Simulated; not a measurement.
# The substitutional impurity N_F in LiNbF6 (R-3) at charge 0, part 2 of 2

How does the lattice of LiNbF6 (R-3) respond to N_F at charge 0, and which states lie at the filling edge? The model is a cell of 64 host atoms with 1 F taken out and 1 N put in.

Plane-wave PAW DFT, PBEsol; relaxation and single points of a defect supercell.

So far: Starting point; Relaxing the atoms, PBEsol.

## Step 3: Single point

Level of this step: plane-wave PAW DFT, PBEsol; single point of a neutral defect supercell on the structure relaxed with PBEsol.

The relaxed structure is kept and the sampling changed to a 2×2×2 shifted mesh. This run also reports how far each state near the gap is spread, and the spin density at the nuclei.

The sampling is now a 2×2×2 shifted mesh.

File q0_M2.point/input.yaml:

```yaml
crystal:
  checkpoint: "../q0_M2.relax.run"
  host: checkpoint
basis:
  ecutwfc: 420
  xc_grid: 2
hamiltonian:
  xc: pbesol
kpoints:
  mp_grid: { grid: [2, 2, 2], shift: [0.5, 0.5, 0.5] }
magnetization:
  spin_polarized: true
  initial_magnetization: 2
  spin_locking: { lock_magnetization: hard }
scf:
  occupations: { method: fermi_dirac, width: 0.01 }
  max_iter: 80
output:
  forces: true
  eigenvalues: true
  charged_corrections:
    epsilon: 2.11
    static_epsilon: 6.37
    defect_position: [0.37903, 0.619844, 0.622029]
  eigenstates: { localisation: true }
  populations: true
  efg: {}
  band_densities: [{ bands: [v1, v1] }, { bands: [c1, c1] }]
  write_density: true
  write_potential: true
  volumetric_format: npy
  elf: true
checkpoint:
  read: "../q0_M2.relax.run"
  write: "../q0_M2.point.run"
  compress: false
  write_wavefunctions: false
  write_every: 100000
```

Started as:

```bash
$ dft run input.yaml --threads 4 --pin off --max-ram 7536MiB --backend cpu --events-out ev --progress --plain --runs-dir out
```

Numbers of over 12 decimals in the logs are rounded to 6 here.

Log:

```text
[...]
crystal.checkpoint: the structure is that of <dir>, a `relax` run, at its step 9: its result, under pbesol at a charge of 0 e; 64 atoms read, 0 with a starting moment; crystal.structure_sha256 for this input is
Nb: output.efg is read without spin–orbit coupling, which moves field gradients at and beside such atoms by some per cent and up to a factor of two; PAW files take it under magnetization.noncollinear and magnetization.spin_orbit
[...]
Crystal: 64 atoms, lattice volume = 972.017 Å³
Basis set: ecut = 420 eV, 18907 PW (Γ), exchange–correlation on 150×150×150 points (8 copies of the dense FFT grid, shifted against one another)
Bands: 296, of which v1, the nominal top of the filled ones, is band 231 counted from 1 (230 counted from 0)
Symmetry: 1 space group operations
[...]
k-points: 4 of 8 (time reversal used)
[...]
Starting moments: Σ|m| = 2 μB on 64 of 64 sites; this step starts from the density that it was given
[...]
SCF iter   6: F=-75649.331781 eV  HF=-75649.331781 eV  |F-HF|=1.34e-8  |Δ(HF+E_count)|=   1.96e-8  Δρ=1.09e-6 (↑9.02e-7 ↓1.09e-6)  dr2=3.21e-8  dr2_m=9.64e-10  M=2.000 μB ∫|m|=2.064 μB  ethr=2.16e-11  ⟨swp⟩=7.4  Hψ=12548  notcnv=0
SCF 1 converged in 6 iterations: F = -75649.331781 eV  dr2 = 3.21e-8
[...]
SCF converged after 6 iterations
Stability checked in part: among states of this total moment the steps that led to this state did not find it unstable. No probe was made; neither looks for a lower state of another moment (fixed_total_moment; see scf.lower_state_search)
Magnetization: 2.0000 μB (232.0000 up, 230.0000 down)
Absolute magnetization: 2.0687 μB (∫|ρ↑−ρ↓|, with the PAW one-centre terms)
[...]
Per-site moments (μB) at R_I (Å): [(-2.2941383294598108e-7, 0.835927), (-4.162231849019821e-6, 0.783089), (1.0152581100184448e-7, 0.784138), [... 61 left out ...]
Free energy (F): -75649.331781 eV
[...]
Internal energy: -75649.331781 eV  (E = F + TS)
E sigma→0 (E₀):  -75649.331781 eV
Fermi energy:    2.189262 (↑ 2.488030, ↓ 2.189262) eV
[...]
--- Forces (eV/Å), atoms counted from 1 ---
  atom   1  Li     0.00238422    -0.00205427     0.00173578
  atom   2  Nb    -0.00134213    -0.00222286     0.00002056
  [... 9 atoms left out ...]
  atom  12  F     -0.00128332    -0.00247710     0.00643635
  [... 8 atoms left out ...]
  atom  21  F     -0.00450423     0.00139528     0.00408785
  [... 3 atoms left out ...]
  atom  25  Li    -0.00334916    -0.00207851    -0.00396415
  [... 3 atoms left out ...]
  atom  29  F     -0.00824459    -0.00186409     0.00397715
  atom  30  N      0.00634070     0.00425357    -0.00510852
  atom  31  F      0.00032020     0.00129688    -0.00574141
  atom  32  F      0.00206293    -0.00194857    -0.00269258
  [... 15 atoms left out ...]
  atom  48  F      0.00190523     0.00291886    -0.00750052
  [... 6 atoms left out ...]
  atom  55  F      0.00353216     0.00118133    -0.00526168
  [... 2 atoms left out ...]
  atom  58  Nb    -0.00043164    -0.00183533    -0.00428770
  [... 6 atoms left out ...]
  max |Σ_I F_I| component: 4.35e-5 eV/Å
--- PAW observables at the nuclei: V_zz in 10²¹ V/m², potentials from the cell's mean, atoms counted from 1 ---
  [... 22 lines on atoms farther from the defect left out ...]
  atom  12  F  V_zz =    +4.323632   η = 0.2637   by run symmetry: allowed
            electrostatic potential = -732.627551 V   contact ρ = 3110.284937 e/Å³   contact ρ_s (e/Å³): all electrons +0.083602, valence +0.163413
  [... 16 lines on atoms farther from the defect left out ...]
  atom  21  F  V_zz =    +4.283520   η = 0.2973   by run symmetry: allowed
[...]
atom  25  Li V_zz =    -0.127189   η = 0.0042   by run symmetry: allowed
[...]
atom  29  F  V_zz =    +4.304847   η = 0.0221   by run symmetry: allowed
[...]
atom  30  N  V_zz =   -13.550677   η = 0.0009   by run symmetry: allowed
[...]
atom  31  F  V_zz =    +4.278419   η = 0.0249   by run symmetry: allowed
[...]
atom  32  F  V_zz =    +4.287130   η = 0.0312   by run symmetry: allowed
[...]
atom  48  F  V_zz =    +3.982259   η = 0.5173   by run symmetry: allowed
[...]
atom  55  F  V_zz =    +3.926761   η = 0.5618   by run symmetry: allowed
[...]
atom  58  Nb V_zz =    -3.808101   η = 0.0198   by run symmetry: allowed
[...]
--- Band table (eV; the first three rows and the last of 8) ---
[...]
[... further k-points left out ...]
--- Löwdin populations: 64 sites ---
  site symbol       q [e]    m [muB]
     0     Li      2.2415     0.0000
     1     Nb     11.0658    -0.0001
  [... 9 atoms left out ...]
    11      F      7.3985     0.0396
  [... 8 atoms left out ...]
    20      F      7.3979     0.0390
  [... 3 atoms left out ...]
    24     Li      2.2695    -0.0063
  [... 3 atoms left out ...]
    28      F      7.4011     0.0026
    29      N      5.3032     1.7968
    30      F      7.3982     0.0038
    31      F      7.3985     0.0036
  [... 15 atoms left out ...]
    47      F      7.3958     0.0357
  [... 6 atoms left out ...]
    54      F      7.3958     0.0350
  [... 2 atoms left out ...]
    57     Nb     11.1631     0.0442
  [... 6 atoms left out ...]
  spilling = 0.004319 (of n_electrons = 462.000000)
--- Band densities, each state counted as filled ---
  window                                       electrons  max residual (eV)  cut levels
  bands: [v1, v1]                    1.000000 + 1.000000             3.0e-4           1
  bands: [c1, c1]                    1.000000 + 1.000000             3.1e-4           0
```

Elapsed: 2.3 min, on 4 threads of Arm Neoverse V2, shared host; peak memory 5.3 GiB.

Under PBEsol at a 2×2×2 shifted mesh the largest force component on this structure is 0.02 eV/Å.

States next to the filling edge at the first k-point, on the run's own zero (eigenstates.tsv). The participation number counts the atoms that a state is spread over, of 64; bands count from 0.

```csv
spin,band,energy (eV),occupation,participation,largest share on,share
down,224,-1.131,1.00,19.4,F38,0.08
down,225,-1.104,1.00,17.1,F24,0.07
down,226,-1.074,1.00,24.6,F6,0.06
down,227,-1.069,1.00,25.5,F6,0.06
down,228,-1.052,1.00,16.8,F8,0.06
down,229,1.460,1.00,2.0,N30,0.70
down,230,2.935,0.00,2.7,N30,0.57
down,231,2.938,0.00,2.6,N30,0.57
down,232,4.430,0.00,7.5,Nb2,0.28
down,233,4.438,0.00,12.6,Nb26,0.19
down,234,4.445,0.00,12.2,Nb34,0.20
up,226,-1.074,1.00,24.6,F6,0.06
up,227,-1.069,1.00,25.4,F6,0.06
up,228,-1.054,1.00,16.8,F8,0.06
up,229,0.458,1.00,1.6,N30,0.79
up,230,0.459,1.00,1.6,N30,0.79
up,231,0.551,1.00,2.0,N30,0.70
up,232,4.429,0.00,7.9,Nb2,0.27
up,233,4.436,0.00,13.2,Nb26,0.16
up,234,4.443,0.00,14.0,Nb34,0.17
up,235,4.453,0.00,9.8,Nb2,0.27
up,236,4.455,0.00,9.4,Nb2,0.27
```

Under PBEsol at the first k-point of a 2×2×2 shifted mesh, the highest filled state is spin down, spread over 2 of 64 atoms, and the lowest empty one, 1.47 eV above it, is spin down, spread over 3 of 64 atoms.

Löwdin populations of the atoms near the centre, and their excess over far atoms of the same element, which can also hold differences between inequivalent host sites (the log counts sites from 0):

```csv
atom,distance from the centre (Å),electrons,excess
N30,0.11,5.303,-
Nb58,2.04,11.163,0.097
Li25,2.10,2.269,0.027
F12,2.63,7.399,-0.009
F21,2.66,7.398,-0.009
F48,2.77,7.396,-0.011
F55,2.80,7.396,-0.011
F31,2.82,7.398,-0.009
```

The largest moments in the atoms' spheres: N30 1.33, F12 0.04, F21 0.04, F48 0.03, F55 0.03, Nb58 0.01 μB.

Contact couplings A = (2/3) μ0 ge μB gN μN ρs / (2S h), for each element's most abundant magnetic isotope:

```csv
atom,isotope,distance from the centre (Å),contact spin density (e/Å³),A (MHz)
Nb58,93Nb,2.04,-0.799,-65.0
F12,19F,2.63,0.0836,26.1
F21,19F,2.66,0.0809,25.2
F35,19F,3.96,-0.0763,-23.8
F48,19F,2.77,0.0644,20.1
F55,19F,2.80,0.0607,18.9
F31,19F,2.82,0.0454,14.2
F32,19F,2.86,0.0414,12.9
F29,19F,2.98,0.0241,7.5
F28,19F,3.02,0.0211,6.6
```

Spin density in the ac plane at fractional y = 0.620, through the centre, with atoms of F and N within 0.45 Å of it.

Ten even steps from '_' (0.0 e/Å³) to '@' (1.2 e/Å³), each cell a mean:
```
______________________________________________________________
______________________________________________________________
______________________________________________________________
______________________________________________________________
______________________________________________________________
______________________________________________________________
______________________________________________________________
__________________..------..__________________________________
__________________..++@@@@##..________________________________
____________________::****##--________________________________
______________________........________________________________
______________________________________________________________
______________________________________________________________
______________________________________________________________
______________________________________________________________
______________________________________________________________
______________________________________________________________
______________________________________________________________
______________________________________________________________
______________________________________________________________
______________________________________________________________
______________________________________________________________
______________________________________________________________
______________________________________________________________
```
Columns run along a (11.1 Å), rows up along c (11.1 Å). Atoms in or near the plane, at fractional coordinates: F at (0.38, 0.38), F at (0.39, 0.13), F at (0.12, 0.38), F at (0.37, 0.89), N at (0.39, 0.62), F at (0.12, 0.87), F at (0.88, 0.38), F at (0.88, 0.12), F at (0.63, 0.37), F at (0.88, 0.88), F at (0.88, 0.62), F at (0.62, 0.88).

Valence density in the ac plane at fractional y = 0.620, through the centre, with atoms of F and N within 0.45 Å of it. It is the smooth field of the valence electrons, not physical close to the nuclei.

Values in units of 1e0 e/Å³, 13 rows by 16 columns, each cell a mean:
```
0.4 1.3 0.5 0.0 0.3 2.6 1.5 0.3 0.5 1.6 0.6 0.0 0.2 1.6 1.0 0.3
0.4 4.9 6.5 0.5 0.2 3.7 6.4 0.7 0.4 5.0 6.4 0.5 0.2 3.9 7.3 0.8
0.1 0.4 1.5 0.4 0.1 0.1 0.6 0.3 0.1 0.3 1.2 0.4 0.0 0.2 1.1 0.4
0.0 0.0 0.0 0.0 0.1 0.5 0.3 0.0 0.0 0.0 0.0 0.0 0.1 0.4 0.2 0.0
0.0 0.0 0.0 0.0 0.2 1.6 2.5 0.5 0.0 0.0 0.0 0.0 0.2 4.0 5.7 0.4
0.1 0.0 0.0 0.0 0.0 0.4 1.8 0.9 0.1 0.0 0.0 0.0 0.0 0.8 3.7 0.9
0.2 0.3 0.1 0.0 0.1 0.3 0.3 0.3 0.2 0.1 0.0 0.0 0.1 0.3 0.3 0.3
0.5 4.6 3.6 0.2 0.3 4.0 4.7 0.5 0.4 3.1 2.6 0.2 0.2 3.8 4.5 0.5
0.2 1.9 4.6 0.6 0.1 1.2 4.4 0.9 0.2 2.2 6.0 0.8 0.1 1.3 4.8 0.9
0.0 0.0 0.1 0.1 0.1 0.1 0.1 0.1 0.0 0.1 0.3 0.2 0.1 0.1 0.1 0.1
0.0 0.0 0.0 0.0 0.2 2.1 2.3 0.2 0.0 0.0 0.0 0.0 0.2 1.6 1.6 0.1
0.0 0.0 0.0 0.0 0.1 2.0 7.1 1.2 0.0 0.0 0.0 0.0 0.1 2.4 7.8 1.3
0.1 0.0 0.0 0.0 0.1 0.2 0.6 0.5 0.1 0.0 0.0 0.0 0.0 0.2 0.9 0.6
```
Columns run along a (11.1 Å), rows up along c (11.1 Å). Atoms in or near the plane, at fractional coordinates: F at (0.38, 0.38), F at (0.39, 0.13), F at (0.12, 0.38), F at (0.37, 0.89), N at (0.39, 0.62), F at (0.12, 0.87), F at (0.88, 0.38), F at (0.88, 0.12), F at (0.63, 0.37), F at (0.88, 0.88), F at (0.88, 0.62), F at (0.62, 0.88).

Electrostatic potential energy in the ac plane at fractional y = 0.620, through the centre, with atoms of F and N within 0.45 Å of it. With pseudopotentials it is smooth inside the atoms' cores, unlike the true potential.

Ten even steps from '0' (-42 eV) to '9' (8 eV), each cell a mean:
```
7899999999777767888999999988766
7743699997213777752479999623677
8720059999300488850017999600168
9972028999852489985115999951159
9998769999999999999878999998789
9999999999999999999999999999999
9999999999999999999999999999999
9999999998535899999999999745899
9999999998300389999999999600289
9999999999720069999999999940059
9999999999986579999999999986578
8999999999998888999999999998778
7889999999888777899999999988766
7732599998324777875589999623677
8730049999300388861028999600168
9973128999831389984004999951159
9999779999998899999757999998789
9999999999999999999999999999999
9999999999999999999999999999999
9999999999535899999999999855899
9999999999400399999999999710279
9999999999830179999999999950039
9999999999986689999999999996468
8999999999988778999999999998778
```
Columns run along a (11.1 Å; values clipped at the 3rd and 97th percentile), rows up along c (11.1 Å). Atoms in or near the plane, at fractional coordinates: F at (0.38, 0.38), F at (0.39, 0.13), F at (0.12, 0.38), F at (0.37, 0.89), N at (0.39, 0.62), F at (0.12, 0.87), F at (0.88, 0.38), F at (0.88, 0.12), F at (0.63, 0.37), F at (0.88, 0.88), F at (0.88, 0.62), F at (0.62, 0.88).

## Step 4: Outcome

| Item | Value |
| --- | --- |
| charge | 0 |
| total moment | 2.00 μB, locked in the input |
| energy gained in the first finished relaxation of this state as set up | 1.61 eV, from the randomly displaced start |
| largest displacement from the ideal sites | 0.26 Å |
| neighbours of N30 | Li 2.07, Nb 2.07, F 2.71, F 2.72, F 2.76, F 2.77 Å |
| move of N30 off its site | 0.11 Å |
| highest filled state at the first k-point | spin down, spread over 2 of 64 atoms |
| lowest empty state at the first k-point | 1.47 eV above it, spin down, spread over 3 of 64 atoms |
| largest moment in an atom's sphere | 1.33 μB on N30 |
| largest contact hyperfine coupling | -65 MHz (93Nb, Nb58) |

What this shows: At charge 0 the cell relaxes by 1.61 eV from its start (a figure that depends in part on that start) in its first finished relaxation; after the last one (PBEsol) atoms stand up to 0.26 Å from the ideal sites; at the first k-point the highest filled state is spread over 2 of 64 atoms and the lowest empty one lies 1.47 eV above it. The energy fell by 1.613 eV from the randomly displaced start; against the sites as typed, F35 ends farthest off, by 0.26 Å, once the mean shift is taken out. Keep in mind: PBEsol makes the gap too small and tends to spread out bound carriers.

[Logs are printed without paths, hosts, clocks, repeated set-up lines and the standing remarks that a program may print on its own settings, such as how far it seeks lower states.]

[Hosts, paths, dates, database ids (printed as entryN), source tags and the programs' standing remarks are cut or masked in the printed files.]

[A defect's name tells the site on which it was built; relaxed atoms can leave that site.]

[For some hosts the program warned that the k-mesh of the response run may be too coarse for force constants and the static dielectric constant; such warnings are not shown here.]
